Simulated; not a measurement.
## S_N (0) in a 126-atom cell of Si3N4 (P6_3/m)

How does the lattice of Si3N4 (P6_3/m) respond to S_N at charge 0, and which states lie at the filling edge? The model is a cell of 126 host atoms with 1 N taken out and 1 S put in.

Calculated with an electronic-structure code; plane-wave PAW DFT, PBEsol; relaxation and single points of a defect supercell.

### 1. The starting structure

The cell holds 126 atoms: 54 Si, 71 N and 1 S. Cell: a = 13.206 Å, b = 13.206 Å, c = 8.731 Å, α = 90.0°, β = 90.0°, γ = 120.0°. It derives from Si3N4 (space group P6_3/m). Nearest the centre at fractional (0.576, 0.453, 0.583): S83 at 0.00 Å, Si101 at 1.74 Å, Si59 at 1.74 Å, Si56 at 1.74 Å, N62 at 2.78 Å, N123 at 2.82 Å, N81 at 2.82 Å, N116 at 2.82 Å.

Screening for the image-charge correction: ε∞ = (4.29, 4.29, 4.37), ε0 = (8.29, 8.29, 8.25), from a response run on this crystal (DFPT, PBEsol) at that run's own cell.

The cell's shortest repeat is 8.7 Å.

Spin is on, and the cell's moment is fixed at 1 μB.

### 2. Geometry, PBEsol

Each atom starts 0.05 Å or so off its site in a random direction: a symmetric start keeps its symmetry, and would miss off-centre moves and Jahn–Teller distortions. Forces are taken at one point at (¼, ¼, ¼). The electron count is odd, so at least one spin is unpaired; this run locks the moment at 1 μB.

The input, q0_M1.relax/input.yaml:

```yaml
crystal:
  lattice:
    - [11.43668588, 6.60297367, 0.0]
    - [-11.43668588, 6.60297367, 0.0]
    - [0.0, 0.0, 8.73076733]
  atoms:
    - { symbol: Si, position: [0.01950046, 0.80655545, 0.25] }
    - { symbol: Si, position: [0.3528338, 0.47322211, 0.25] }
    - { symbol: Si, position: [0.68616713, 0.13988878, 0.25] }
    - { symbol: Si, position: [0.21294502, 0.01950046, 0.08333333] }
    - { symbol: Si, position: [0.54627835, 0.68616713, 0.08333333] }
    - { symbol: Si, position: [0.87961168, 0.3528338, 0.08333333] }
    - { symbol: Si, position: [0.13988878, 0.45372165, 0.08333333] }
    - { symbol: Si, position: [0.47322211, 0.12038832, 0.08333333] }
    - { symbol: Si, position: [0.80655545, 0.78705498, 0.08333333] }
    - { symbol: Si, position: [0.19344455, 0.21294502, 0.25] }
    - { symbol: Si, position: [0.52677789, 0.87961168, 0.25] }
    - { symbol: Si, position: [0.86011122, 0.54627835, 0.25] }
    - { symbol: Si, position: [0.12038832, 0.6471662, 0.25] }
    - { symbol: Si, position: [0.45372165, 0.31383287, 0.25] }
    - { symbol: Si, position: [0.78705498, 0.98049954, 0.25] }
    - { symbol: Si, position: [0.31383287, 0.86011122, 0.08333333] }
    - { symbol: Si, position: [0.6471662, 0.52677789, 0.08333333] }
    - { symbol: Si, position: [0.98049954, 0.19344455, 0.08333333] }
    - { symbol: "N", position: [0.0, 0.66666667, 0.25] }
    - { symbol: "N", position: [0.33333333, 0.33333333, 0.25] }
    - { symbol: "N", position: [0.66666667, 0.0, 0.25] }
    - { symbol: "N", position: [0.0, 0.33333333, 0.08333333] }
    - { symbol: "N", position: [0.33333333, 0.0, 0.08333333] }
    - { symbol: "N", position: [0.66666667, 0.66666667, 0.08333333] }
    - { symbol: "N", position: [0.21345843, 0.45653274, 0.25] }
    - { symbol: "N", position: [0.54679176, 0.12319941, 0.25] }
    - { symbol: "N", position: [0.8801251, 0.78986608, 0.25] }
    - { symbol: "N", position: [0.09025902, 0.8801251, 0.08333333] }
    - { symbol: "N", position: [0.42359235, 0.54679176, 0.08333333] }
    - { symbol: "N", position: [0.75692569, 0.21345843, 0.08333333] }
    - { symbol: "N", position: [0.12319941, 0.57640765, 0.08333333] }
    - { symbol: "N", position: [0.45653274, 0.24307431, 0.08333333] }
    - { symbol: "N", position: [0.78986608, 0.90974098, 0.08333333] }
    - { symbol: "N", position: [0.21013392, 0.09025902, 0.25] }
    - { symbol: "N", position: [0.54346726, 0.75692569, 0.25] }
    - { symbol: "N", position: [0.87680059, 0.42359235, 0.25] }
    - { symbol: "N", position: [0.1198749, 0.21013392, 0.08333333] }
    - { symbol: "N", position: [0.45320824, 0.87680059, 0.08333333] }
    - { symbol: "N", position: [0.78654157, 0.54346726, 0.08333333] }
    - { symbol: "N", position: [0.24307431, 0.78654157, 0.25] }
    - { symbol: "N", position: [0.57640765, 0.45320824, 0.25] }
    - { symbol: "N", position: [0.90974098, 0.1198749, 0.25] }
    - { symbol: Si, position: [0.01950046, 0.80655545, 0.58333333] }
    - { symbol: Si, position: [0.3528338, 0.47322211, 0.58333333] }
    - { symbol: Si, position: [0.68616713, 0.13988878, 0.58333333] }
    - { symbol: Si, position: [0.21294502, 0.01950046, 0.41666667] }
    - { symbol: Si, position: [0.54627835, 0.68616713, 0.41666667] }
    - { symbol: Si, position: [0.87961168, 0.3528338, 0.41666667] }
    - { symbol: Si, position: [0.13988878, 0.45372165, 0.41666667] }
    - { symbol: Si, position: [0.47322211, 0.12038832, 0.41666667] }
    - { symbol: Si, position: [0.80655545, 0.78705498, 0.41666667] }
    - { symbol: Si, position: [0.19344455, 0.21294502, 0.58333333] }
    - { symbol: Si, position: [0.52677789, 0.87961168, 0.58333333] }
    - { symbol: Si, position: [0.86011122, 0.54627835, 0.58333333] }
    - { symbol: Si, position: [0.12038832, 0.6471662, 0.58333333] }
    - { symbol: Si, position: [0.45372165, 0.31383287, 0.58333333] }
    - { symbol: Si, position: [0.78705498, 0.98049954, 0.58333333] }
    - { symbol: Si, position: [0.31383287, 0.86011122, 0.41666667] }
    - { symbol: Si, position: [0.6471662, 0.52677789, 0.41666667] }
    - { symbol: Si, position: [0.98049954, 0.19344455, 0.41666667] }
    - { symbol: "N", position: [0.0, 0.66666667, 0.58333333] }
    - { symbol: "N", position: [0.33333333, 0.33333333, 0.58333333] }
    - { symbol: "N", position: [0.66666667, 0.0, 0.58333333] }
    - { symbol: "N", position: [0.0, 0.33333333, 0.41666667] }
    - { symbol: "N", position: [0.33333333, 0.0, 0.41666667] }
    - { symbol: "N", position: [0.66666667, 0.66666667, 0.41666667] }
    - { symbol: "N", position: [0.21345843, 0.45653274, 0.58333333] }
    - { symbol: "N", position: [0.54679176, 0.12319941, 0.58333333] }
    - { symbol: "N", position: [0.8801251, 0.78986608, 0.58333333] }
    - { symbol: "N", position: [0.09025902, 0.8801251, 0.41666667] }
    - { symbol: "N", position: [0.42359235, 0.54679176, 0.41666667] }
    - { symbol: "N", position: [0.75692569, 0.21345843, 0.41666667] }
    - { symbol: "N", position: [0.12319941, 0.57640765, 0.41666667] }
    - { symbol: "N", position: [0.45653274, 0.24307431, 0.41666667] }
    - { symbol: "N", position: [0.78986608, 0.90974098, 0.41666667] }
    - { symbol: "N", position: [0.21013392, 0.09025902, 0.58333333] }
    - { symbol: "N", position: [0.54346726, 0.75692569, 0.58333333] }
    - { symbol: "N", position: [0.87680059, 0.42359235, 0.58333333] }
    - { symbol: "N", position: [0.1198749, 0.21013392, 0.41666667] }
    - { symbol: "N", position: [0.45320824, 0.87680059, 0.41666667] }
    - { symbol: "N", position: [0.78654157, 0.54346726, 0.41666667] }
    - { symbol: "N", position: [0.24307431, 0.78654157, 0.58333333] }
    - { symbol: S, position: [0.57640765, 0.45320824, 0.58333333] }
    - { symbol: "N", position: [0.90974098, 0.1198749, 0.58333333] }
    - { symbol: Si, position: [0.01950046, 0.80655545, 0.91666667] }
    - { symbol: Si, position: [0.3528338, 0.47322211, 0.91666667] }
    - { symbol: Si, position: [0.68616713, 0.13988878, 0.91666667] }
    - { symbol: Si, position: [0.21294502, 0.01950046, 0.75] }
    - { symbol: Si, position: [0.54627835, 0.68616713, 0.75] }
    - { symbol: Si, position: [0.87961168, 0.3528338, 0.75] }
    - { symbol: Si, position: [0.13988878, 0.45372165, 0.75] }
    - { symbol: Si, position: [0.47322211, 0.12038832, 0.75] }
    - { symbol: Si, position: [0.80655545, 0.78705498, 0.75] }
    - { symbol: Si, position: [0.19344455, 0.21294502, 0.91666667] }
    - { symbol: Si, position: [0.52677789, 0.87961168, 0.91666667] }
    - { symbol: Si, position: [0.86011122, 0.54627835, 0.91666667] }
    - { symbol: Si, position: [0.12038832, 0.6471662, 0.91666667] }
    - { symbol: Si, position: [0.45372165, 0.31383287, 0.91666667] }
    - { symbol: Si, position: [0.78705498, 0.98049954, 0.91666667] }
    - { symbol: Si, position: [0.31383287, 0.86011122, 0.75] }
    - { symbol: Si, position: [0.6471662, 0.52677789, 0.75] }
    - { symbol: Si, position: [0.98049954, 0.19344455, 0.75] }
    - { symbol: "N", position: [0.0, 0.66666667, 0.91666667] }
    - { symbol: "N", position: [0.33333333, 0.33333333, 0.91666667] }
    - { symbol: "N", position: [0.66666667, 0.0, 0.91666667] }
    - { symbol: "N", position: [0.0, 0.33333333, 0.75] }
    - { symbol: "N", position: [0.33333333, 0.0, 0.75] }
    - { symbol: "N", position: [0.66666667, 0.66666667, 0.75] }
    - { symbol: "N", position: [0.21345843, 0.45653274, 0.91666667] }
    - { symbol: "N", position: [0.54679176, 0.12319941, 0.91666667] }
    - { symbol: "N", position: [0.8801251, 0.78986608, 0.91666667] }
    - { symbol: "N", position: [0.09025902, 0.8801251, 0.75] }
    - { symbol: "N", position: [0.42359235, 0.54679176, 0.75] }
    - { symbol: "N", position: [0.75692569, 0.21345843, 0.75] }
    - { symbol: "N", position: [0.12319941, 0.57640765, 0.75] }
    - { symbol: "N", position: [0.45653274, 0.24307431, 0.75] }
    - { symbol: "N", position: [0.78986608, 0.90974098, 0.75] }
    - { symbol: "N", position: [0.21013392, 0.09025902, 0.91666667] }
    - { symbol: "N", position: [0.54346726, 0.75692569, 0.91666667] }
    - { symbol: "N", position: [0.87680059, 0.42359235, 0.91666667] }
    - { symbol: "N", position: [0.1198749, 0.21013392, 0.75] }
    - { symbol: "N", position: [0.45320824, 0.87680059, 0.75] }
    - { symbol: "N", position: [0.78654157, 0.54346726, 0.75] }
    - { symbol: "N", position: [0.24307431, 0.78654157, 0.91666667] }
    - { symbol: "N", position: [0.57640765, 0.45320824, 0.91666667] }
    - { symbol: "N", position: [0.90974098, 0.1198749, 0.91666667] }
  host:
    repeats: [1, 1, 3]
    atoms:
      - { symbol: Si, position: [0.01950046, 0.80655545, 0.75] }
      - { symbol: Si, position: [0.3528338, 0.47322211, 0.75] }
      # ... 40 more atoms of the perfect host
basis:
  ecutwfc: 420
  xc_grid: 2
hamiltonian:
  xc: pbesol
  pseudopotentials: { kind: paw, paw: { folder: soft_1 }, xc_functional: pbe }
kpoints:
  mp_grid: { grid: [1, 1, 1], shift: [0.25, 0.25, 0.25] }
magnetization:
  spin_polarized: true
  initial_magnetization: 1
  spin_locking: { lock_magnetization: hard }
scf:
  occupations: { method: fixed }
  max_iter: 100
output:
  forces: true
  charged_corrections:
    epsilon: [4.29, 4.29, 4.37]
    static_epsilon: [8.29, 8.29, 8.25]
    defect_position: [0.576408, 0.453208, 0.583333]
relax:
  f_tol: 0.02
  max_steps: 80
  random_displacement: { amplitude: 0.05, seed: 8566 }
checkpoint:
  write: "../q0_M1.relax.run"
  compress: false
  write_wavefunctions: true
  write_every: 100000
```

On the command line:

```sh
$ dft run input.yaml --threads 8 --pin off --max-ram 22609MiB --backend cpu --events-out ev --progress --plain --runs-dir out
```

Numbers of over 12 decimals in the logs are rounded to 6 here.

The program printed:

```text
[... repeated set-up lines and file paths are left out, and long positions are rounded to six places ...]
Engine: dft, aarch64-unknown-linux-gnu
Pseudopotentials: kind: paw
Pseudopotential: Si, paw, valence charge 4, recommended cutoff 420 eV (normal), soft_1/Si.paw
Pseudopotential: N, paw, valence charge 5, recommended cutoff 420 eV (normal), soft_1/N.paw
Pseudopotential: S, paw, valence charge 6, recommended cutoff 420 eV (normal), soft_1/S.paw
Functional definition: PBEsol
  exchange = pbesol_x
  correlation = pbesol_c
Crystal: 126 atoms, lattice volume = 1318.628 Å³
Basis set: ecut = 420 eV, 25805 PW (Γ), exchange–correlation on 180×180×120 points (8 copies of the dense FFT grid, shifted against one another)
Bands: 415, of which v1, the nominal top of the filled ones, is band 289 counted from 1 (288 counted from 0)
Symmetry: 1 space group operations
k-points: 1
Non-local potential: Si, projectors of the file, l = 0: 2, l = 1: 2, l = 2: 1
Non-local potential: N, projectors of the file, l = 0: 2, l = 1: 2, l = 2: 1
Non-local potential: S, projectors of the file, l = 0: 2, l = 1: 2, l = 2: 1
PAW form: soft (Blöchl's): semilocal exchange-correlation on the pseudo side does not see the compensation charge
PAW frozen core: Si, regenerated for the run's functional, and the local potential with it (the file was generated under x = pbe(κ = 0.804, μ = 0.219515), c = pbe(β = 0.066725))
PAW frozen core: N, regenerated for the run's functional, and the local potential with it (the file was generated under x = pbe(κ = 0.804, μ = 0.219515), c = pbe(β = 0.066725))
PAW frozen core: S, regenerated for the run's functional, and the local potential with it (the file was generated under x = pbe(κ = 0.804, μ = 0.219515), c = pbe(β = 0.066725))
PAW one-centre angular grid: Si, 110 points (default); XC on 64 Gauss nodes
PAW one-centre angular grid: N, 110 points (default); XC on 64 Gauss nodes
PAW one-centre angular grid: S, 110 points (default); XC on 64 Gauss nodes
Initial density: superposition of atomic densities (chi_scale 0.1, normalization cell, long waves kept (reshape's long-wave potential 0.22 eV rms))
Starting moments: Σ|m| = 1 μB on 126 of 126 sites
Initial wavefunctions: pseudopotential atomic-orbital guess
Functional: x = pbesol(κ = 0.804, μ = 0.123457), c = pbesol(β = 0.046)
SCF iter   1: F=—  HF=-61549.864488 eV  |F-HF|=—  |Δ(HF+E_count)|=         —  Δρ=7.37e-2 (↑7.35e-2 ↓7.37e-2)  dr2=2.99e2  dr2_m=1.22e-1  M=1.000 μB ∫|m|=1.029 μB  β_m=0.30  ethr=3.10e-3  ⟨swp⟩=8.0  Hψ=3315  notcnv=0  defer=248
preconditioner: auto → Resta (q_TF=auto, 2.377 Å⁻¹)  ε∞=3.6  [insulator: Δε(μ)=0.569 eV  Ē_g=15.332 eV  n_scr=282 (ndim 8)  ℏωp=24.6 eV  f_vac=0.010  ε∞_Penn≈3.6]
spin=Collinear: Resta preconditioning applied to the charge; magnetization (m = ρ↑ − ρ↓) channel mixes plain (no charge-response kernel on spin).
SCF iter   2: F=—  HF=-61477.509137 eV  |F-HF|=—  |Δ(HF+E_count)|=    7.24e1  Δρ=3.79e-2 (↑3.78e-2 ↓3.79e-2)  dr2=7.65e1  dr2_m=5.90e-2  M=1.000 μB ∫|m|=1.021 μB  β_m=0.44  ethr=3.10e-3  ⟨swp⟩=3.0  Hψ=1436  notcnv=0  defer=248
SCF iter   3: F=—  HF=-61455.759247 eV  |F-HF|=—  |Δ(HF+E_count)|=    2.17e1  Δρ=1.39e-2 (↑1.39e-2 ↓1.39e-2)  dr2=5.28e0  dr2_m=7.03e-3  M=1.000 μB ∫|m|=1.077 μB  β_m=0.70  ethr=3.10e-3  ⟨swp⟩=3.0  Hψ=1309  notcnv=0  defer=248
SCF iter   4: F=—  HF=-61454.837289 eV  |F-HF|=—  |Δ(HF+E_count)|=   9.22e-1  Δρ=1.33e-3 (↑1.33e-3 ↓1.33e-3)  dr2=1.16e-1  dr2_m=1.85e-4  M=1.000 μB ∫|m|=1.125 μB  β_m=0.78  ethr=9.15e-4  ⟨swp⟩=3.0  Hψ=945  notcnv=0  defer=249
SCF iter   5: F=—  HF=-61454.874629 eV  |F-HF|=—  |Δ(HF+E_count)|=   3.73e-2  Δρ=6.86e-4 (↑6.24e-4 ↓6.86e-4)  dr2=2.43e-2  dr2_m=5.40e-5  M=1.000 μB ∫|m|=1.063 μB  β_m=0.84  ethr=2.00e-5  ⟨swp⟩=3.0  Hψ=1300  notcnv=0  defer=249
[...]
relax step   8: F+E_penalty+E_count = -61465.07765806 eV  Δ(F+E_penalty+E_count) = -3.891e-3 eV  max|allowed force component| = 1.405e-1 eV/Å  Δτ_max = 0.0258 Å  (5 SCF iters, dr2 threshold 1.70e-5 eV, accepted)
relax step  10: F+E_penalty+E_count = -61465.08051268 eV  Δ(F+E_penalty+E_count) = -4.202e-4 eV  max|allowed force component| = 1.553e-2 eV/Å  Δτ_max = 0.0068 Å  (5 SCF iters, dr2 threshold 6.24e-7 eV, accepted)
relax step  11: F+E_penalty+E_count = -61465.08051275 eV  Δ(F+E_penalty+E_count) = -7.240e-8 eV  max|allowed force component| = 1.554e-2 eV/Å  Δτ_max = 0.0000 Å  (3 SCF iters, accepted)
NSCF: frozen V_eff on 1 k-points
[...]
SCF converged after 3 iterations
Magnetization: 1.0000 μB (289.0000 up, 288.0000 down)
Absolute magnetization: 1.0532 μB (∫|ρ↑−ρ↓|, with the PAW one-centre terms)
Spin contamination: 0.0017 ħ² per cell (⟨S²⟩ above its minimum at these occupations)
Per-site moments (μB) at R_I (Å): [(0.000239968, 0.714431), (0.000293676, 0.713959), (0.000403807, 0.714573), [... 123 left out ...]
Free energy (F): -61465.080513 eV
Harris-Foulkes:  -61465.080513 eV  (|F-HF|=6.91e-10)
Internal energy: -61465.080513 eV  (E = F + TS)
E sigma→0 (E₀):  -61465.080513 eV
Fermi energy:    11.806993 (↑ 11.806993, ↓ 7.973587) eV
--- Per-component energies (eV) ---
  E_band       = 534.579852
  E_kinetic    = 11948.269051
  E_local      = -18151.259642  (includes V_loc(G=0)·N_el)
  E_nonlocal   = 3675.502039
  E_hartree    = 6399.915742
  E_xc         = -7410.767155
  E_vxc        = -8149.227114  (∫ρ·V_xc dr)
  E_paw        = -36265.192666  (= ΣΔE_a)
  E_vpaw       = -1588.599456  (= ΣTr[D̂ρ^β])
  E_aug_tail   = 0.063743  (compensation charges beyond the density's cutoff)
  E_ewald      = -21665.372868
  E_core_change = 3.761243  (= ΣΔE_core)
  E_smearing   = -0.000000  (= −TS)
  E_closure    = 0.000000  (closes the sum)
  Σ components = -61465.080513   (vs F -61465.080513, Δ=0.00e0)
--- Forces (eV/Å), atoms counted from 1 ---
  atom   1  Si    -0.00073258     0.00649239     0.00307103
  atom   2  Si     0.00133332    -0.00397880    -0.00097452
  [... 53 atoms left out ...]
  atom  56  Si    -0.00021233     0.00083311    -0.00266312
  [... 2 atoms left out ...]
  atom  59  Si    -0.00089131    -0.00183073     0.00532149
  [... 2 atoms left out ...]
  atom  62  N     -0.01554289     0.00254025     0.00034524
  [... 11 atoms left out ...]
  atom  74  N      0.00263806     0.00540449    -0.00250521
  [... 6 atoms left out ...]
  atom  81  N      0.00177799    -0.00046100    -0.00005737
  [... 1 atom left out ...]
  atom  83  S     -0.00410385    -0.00700539    -0.01490306
  [... 17 atoms left out ...]
  atom 101  Si    -0.00272270     0.00741285     0.00187033
  [... 6 atoms left out ...]
  atom 108  N     -0.00196539    -0.00055892     0.00047642
  [... 7 atoms left out ...]
  atom 116  N      0.00299305     0.00018093     0.00373532
  [... 6 atoms left out ...]
  atom 123  N      0.00415198    -0.00058185    -0.00026454
  [... 3 atoms left out ...]
  max |Σ_I F_I| component: 2.08e-5 eV/Å
--- Band table (eV) ---
  k-point 0 ↑: bands = ["-9.8609", "-9.6285", "-9.6054", "-9.2218", [... 407 left out ...] "17.1790", "17.2129", "17.2398", "17.2569"]
  k-point 0 ↓: bands = ["-9.8552", "-9.6254", "-9.5964", "-9.2163", [... 407 left out ...] "17.1918", "17.2239", "17.2513", "17.2695"]
--- Relaxed structure (11 steps of the walk, 10 accepted, 0 SCFs on fresh bases) ---
  F+E_penalty+E_count = -61465.08051275 eV   max|allowed force component| = 1.554e-2 eV/Å
  atoms:
    - { symbol: Si, position: [0.021524, 0.809432, 0.250641] }
    - { symbol: Si, position: [0.353398, 0.473492, 0.250643] }
    [... 53 atoms left out ...]
    - { symbol: Si, position: [0.399028, 0.259372, 0.583678] }
    [... 2 atoms left out ...]
    - { symbol: Si, position: [0.658314, 0.535933, 0.413768] }
    [... 2 atoms left out ...]
    - { symbol: N, position: [0.318967, 0.328280, 0.583857] }
    [... 11 atoms left out ...]
    - { symbol: N, position: [0.437799, 0.225755, 0.406838] }
    [... 6 atoms left out ...]
    - { symbol: N, position: [0.796119, 0.551590, 0.412442] }
    [... 1 atom left out ...]
    - { symbol: S, position: [0.570550, 0.415189, 0.583788] }
    [... 17 atoms left out ...]
    - { symbol: Si, position: [0.658409, 0.536007, 0.753596] }
    [... 6 atoms left out ...]
    - { symbol: N, position: [0.668204, 0.671145, 0.753793] }
    [... 7 atoms left out ...]
    - { symbol: N, position: [0.437927, 0.225862, 0.760501] }
    [... 6 atoms left out ...]
    - { symbol: N, position: [0.796216, 0.551654, 0.755138] }
    [... 3 atoms left out ...]
```

It took 5.3 min on 8 threads of Arm Neoverse V2, shared host; peak memory 5.6 GiB.

The steps of the relaxation:

```
step  energy less that of the first step (eV)  largest force component (eV/Å)
   1                                   0.0000                         13.3337
   2                                  -7.0513                          4.1976
   3                                  -9.7157                          1.0755
   4                                 -10.0538                          0.6597
   5                                 -10.1461                          0.3341
   6                                 -10.1132                          0.7061
   7                                 -10.1858                          0.2576
   8                                 -10.1897                          0.1405
   9                                 -10.1921                          0.0593
  10                                 -10.1925                          0.0155
  11                                 -10.1925                          0.0155
```

Relaxation step 6 was tried and not accepted.

The atoms that moved most (Å, from the sites as typed, ahead of the random displacement, the mean shift of all atoms taken out):

| atom | dx | dy | dz | length |
| --- | --- | --- | --- | --- |
| Si56 | -0.003 | -0.723 | -0.001 | 0.723 |
| S83 | 0.368 | -0.292 | 0.000 | 0.470 |
| N74 | -0.016 | -0.240 | -0.090 | 0.257 |
| N116 | -0.016 | -0.239 | 0.088 | 0.255 |
| N76 | 0.052 | 0.202 | 0.000 | 0.208 |
| N62 | -0.107 | -0.131 | 0.001 | 0.169 |
| Si52 | -0.118 | -0.100 | 0.000 | 0.155 |
| Si101 | 0.023 | 0.133 | 0.028 | 0.138 |

The largest force component ends at 0.0155 eV/Å, within the tolerance of 0.02 eV/Å. The energy fell by 10.19 eV, counted from the randomly displaced start.

Neighbours of S83 at the end:

```csv
atom,distance (Å)
Si101,2.059
Si59,2.059
Si56,2.169
N116,2.706
N74,2.708
N62,2.923
N125,2.945
N41,2.947
N81,2.998
N123,2.999
```

(Part 1 of 2 ends here.)

[Logs are printed without paths, hosts, clocks, repeated set-up lines and the standing remarks that a program may print on its own settings, such as how far it seeks lower states.]

[Hosts, paths, dates, database ids (printed as entryN), source tags and the programs' standing remarks are cut or masked in the printed files.]

[A defect's name tells the site on which it was built; relaxed atoms can leave that site.]

[For some hosts the program warned that the k-mesh of the response run may be too coarse for force constants and the static dielectric constant; such warnings are not shown here.]
